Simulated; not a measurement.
# HfIN (layers cut from the bulk crystal): the gap up the ladder of methods, part 2 of 2

Which level of theory is worth its cost for the gap of HfIN (layers cut from the bulk crystal)?

Density functionals, hybrids and G0W0, plane waves, PAW. Known limits of the many-body steps: not at the basis limit; coarse mesh for a sheet; no spin-orbit coupling.

So far. Step 2 (PBEsol on the 6×6×1 mesh): The gap is indirect, with the least direct gap 1.22 eV higher. Step 3 (PBEsol+SOC on the 6×6×1 mesh): The gap stands −0.42 eV against PBEsol.

### 4. HSE06 on the 6×6×1 mesh

The screened hybrid is the usual rung above semilocal functionals: a quarter of exact exchange, cut off beyond a few ångström.

This step: DFT, HSE06, plane waves, PAW; PAW set soft_1.

input.yaml reads:

```yaml
crystal:
  lattice:
    - [3.6386753935, 0.0, 0.0]
    - [-1.8193376967, 3.1511853269, 0.0]
    - [0.0, 0.0, 57.1]
  atoms:
    - { symbol: I, position: [0.6069530733, 0.3930469267, 0.3513734926] }
    - { symbol: Hf, position: [0.27361974, 0.72638026, 0.3894079724] }
    - { symbol: "N", position: [0.9402864067, 0.0597135933, 0.3963439252] }
    - { symbol: "N", position: [0.27361974, 0.72638026, 0.4267666621] }
    - { symbol: Hf, position: [0.9402864067, 0.0597135933, 0.433697563] }
    - { symbol: I, position: [0.6069530733, 0.3930469267, 0.4716045583] }
    - { symbol: I, position: [0.9402864067, 0.0597135933, 0.5283954417] }
    - { symbol: Hf, position: [0.6069530733, 0.3930469267, 0.566302437] }
    - { symbol: "N", position: [0.27361974, 0.72638026, 0.5732333379] }
    - { symbol: "N", position: [0.6069530733, 0.3930469267, 0.6036560748] }
    - { symbol: Hf, position: [0.27361974, 0.72638026, 0.6105920276] }
    - { symbol: I, position: [0.9402864067, 0.0597135933, 0.6486265074] }
  periodic: [true, true, false]
kpoints:
  mp_grid: { grid: [6, 6, 1] }
  band_path:
    path: [[0.0, 0.0, 0.0], [0.5, 0.0, 0.0], [0.3333333333, 0.3333333333, 0.0]]
    npoints: 1
hamiltonian:
  xc: hse06
  pseudopotentials: { kind: paw, paw: { folder: soft_1 } }
scf:
  occupations: { method: fixed }
  n_extra_bands: 8
output:
  eigenvalues: true
```

Command:

```bash
$ dft run input.yaml --threads 2 --pin off --max-ram 92160MiB --backend cuda --events-out ev --progress --plain --runs-dir out --devices 1 --max-vram 13GiB
```

Numbers of over 12 decimals in the logs are rounded to 6 here.

The log of the run:

```text
[...]
GPUs: using 1 of 1 available (devices: 1).
[...]
davidson cushion auto → on  (no smearing: the cushion is to keep the highest requested band from converging to the state above it; pin scf.eigensolver.cushion to override)
[...]
GPU FFT provider: cuFFT
GPU libraries: cuBLAS 13.8.2, cuFFT 12.4.0, cuSOLVER 12.3.4
Crystal: 12 atoms, lattice volume = 654.717 Å³
Basis set: ecut = 420 eV, 12599 PW (Γ)
[...]
k-point 0: bands = [... 92 lower, -5.4825, -5.4825, -5.4229, -5.4229, -2.4971, -2.4147, -2.2179, -2.2179, ... 4 higher]
  k-point 1: bands = [... 92 lower, -6.2038, -6.1387, -5.9755, -5.8701, -2.1178, -2.0456, -1.9541, -1.9242, ... 4 higher]
  k-point 2: bands = [... 92 lower, -6.9057, -6.8420, -6.7524, -6.6316, -1.8124, -1.7075, -1.6996, -1.6299, ... 4 higher]
  k-point 6: bands = [... 92 lower, -8.0527, -7.9341, -6.9810, -6.9810, -3.7110, -3.7110, -2.2577, -2.2577, ... 4 higher]
  the weakly bound empty levels are not read free of the cell's end (exact_exchange)
[key lines of the parts left out:]
Free energy (F): -94513.377152 eV
Fermi energy:    -5.422893 eV
```

It took 3 min on 1 × NVIDIA H100 80GB HBM3 (shared by 6 runs) with 2 threads of AMD EPYC 7R13 (Zen 3), shared host; peak memory 3.1 GiB.

This step gave:

* gap: 1.712 eV
* valence top at: Γ
* conduction bottom at: K
* least direct gap: 2.926 eV
* ionisation potential (top face): 5.423 eV
* electron affinity (top face): 3.711 eV

The gap stands +0.86 eV against PBEsol.

### 5. G0W0@PBEsol, 6×6×1 mesh, 779 empty bands, screening to 65 eV, PAW set soft_1 files

Now the one-shot GW correction: screening in the RPA, then the self-energy of the levels asked for. This step takes PAW set soft_1 files.

This step: G0W0 on PBEsol, plane waves, PAW; PAW set soft_1.

Edit input.yaml of step 4 so:

```diff
@@ -21,12 +21,13 @@
   mp_grid: { grid: [6, 6, 1] }
-  band_path:
-    path: [[0.0, 0.0, 0.0], [0.5, 0.0, 0.0], [0.3333333333, 0.3333333333, 0.0]]
-    npoints: 1
 hamiltonian:
-  xc: hse06
-  pseudopotentials: { kind: paw, paw: { folder: soft_1 } }
+  xc: pbesol
+  pseudopotentials: { kind: paw, paw: { folder: soft_1 }, xc_functional: pbe }
 scf:
   occupations: { method: fixed }
-  n_extra_bands: 8
-output:
-  eigenvalues: true
+  convergence: { dr2_threshold: 1.0e-10 }
+gw:
+  n_empty_bands: 779
+  ecut_chi: 65.0
+  qp_bands: [v4, c4]
+  qp_kpoints: band_edges
+  screening: { model: contour_deformation }
```

The log of the run:

```text
GPUs: using 1 of 1 available (devices: 1).
[...]
GPU FFT provider: cuFFT
GPU libraries: cuBLAS 13.8.2, cuFFT 12.4.0, cuSOLVER 12.3.4
Crystal: 12 atoms, lattice volume = 654.717 Å³
Basis set: ecut = 420 eV, 12599 PW (Γ)
Bands: 116, of which v1, the nominal top of the filled ones, is band 96 counted from 1 (95 counted from 0)
Symmetry: 12 space group operations
[...]
k-points: 7 of 36
[...]
0   100     -2.7325   -11.1413    -4.5831   -16.6638  0.7845    -1.7780    -1.7931  root
[...]
6    97     -4.0344   -11.4345    -3.6958   -15.9882  0.7923    -3.1663    -3.1766  root
     6    98     -4.0344   -11.4345    -3.6958   -15.9882  0.7923    -3.1663    -3.1766  root
     6    99     -2.7232   -10.5839    -4.4372   -15.9006  0.7886    -1.8297    -1.8438  root
     6   100     -2.7232   -10.5839    -4.4372   -15.9006  0.7886    -1.8297    -1.8438  root
[key lines of the parts left out:]
SCF converged after 18 iterations
Free energy (F): -93656.249231 eV
Fermi energy:    -4.891104 eV
```

The job ended after 1.7 min (1 × NVIDIA H100 80GB HBM3 (shared by 6 runs) with 2 threads; peak memory 3.6 GiB).

Numbers from this step:

```yaml
bands_summed: 875
plane_waves_in_the_screening_matrix: 825
g0w0_gap_on_the_mesh: 2.156 eV
k_of_the_valence_top: 0, 0, 0
k_of_the_conduction_bottom: 0.3333, 0.3333, 0
starting_gap_on_the_mesh: 0.8567 eV
least_direct_g0w0_gap_on_the_computed_points: 3.064 eV
```

The gap on the mesh goes from 0.86 eV to 2.16 eV, a correction of +1.30 eV. Between the two edge states, bare exchange in place of the xc potential would open the gap by 6.63 eV, and correlation takes back 5.33 eV.

### 6. Gap and cost by level

Times are wall times on 1 × NVIDIA H100 80GB HBM3 (shared by 6 runs) with 2 threads of AMD EPYC 7R13 (Zen 3), shared host, good to a factor of about two. G0W0 rows are gaps on the mesh, lowered by the amount that the mesh misses the start's edges, a rough step that assumes the same correction there, and left as they are where G0W0 moved an edge. Each GW time includes its own self-consistent start, and the row with a band path holds that path's cost.

| level | mesh | empty bands, cutoff | gap (eV) | least direct gap (eV) | time |
| --- | --- | --- | --- | --- | --- |
| PBEsol | 6×6×1 | - | 0.86 | 2.07 | 13 s |
| PBEsol+SOC | 6×6×1 | - | 0.44 | 1.59 | 20 s |
| HSE06 | 6×6×1 | - | 1.71 | 2.93 | 3 min |
| G0W0@PBEsol | 6×6×1 | 779, 65 eV | 2.16 | - | 1.7 min |

### 7. Outcome

- PBEsol: 0.86 eV
- PBEsol+SOC: 0.44 eV
- HSE06: 1.71 eV
- G0W0@PBEsol: 2.16 eV (875 bands)
- how G0W0 is read: gap on the mesh, lowered by the amount that the mesh misses the start's edges, a rough step that assumes the same correction there
- known limits: not at the basis limit; coarse mesh for a sheet; no spin-orbit coupling

**Reading.** No functional comes within 0.25 eV of G0W0@PBEsol. Of the functionals, HSE06 lies nearest G0W0@PBEsol (−0.44 eV). Spin-orbit coupling changes the PBEsol gap by −0.42 eV; only rows marked SOC hold it. Bands and cutoff are finite, so the gap is not at the basis limit. The miss can reach some tenths of an eV and take either sign; the mesh is an error of its own. The mesh in the plane is coarse for a sheet; gap and any exciton binding can still move on denser ones.

[Paths, hosts, dates, memory and timing lines, banners, echoed tables and standing remarks are left out of the program output.]

[Logs are printed without paths, hosts, clocks, repeated set-up lines and the standing remarks that a program may print on its own settings, such as how far it seeks lower states.]

[Runs of the session that timed out or met a known fault of the program may be left out.]

[Cells called generated may have been cut or substituted from an entry of the Crystallography Open Database or the Materials Project.]

[Hosts, paths, dates, database ids (printed as entryN), source tags and the programs' standing remarks are cut or masked in the printed files.]
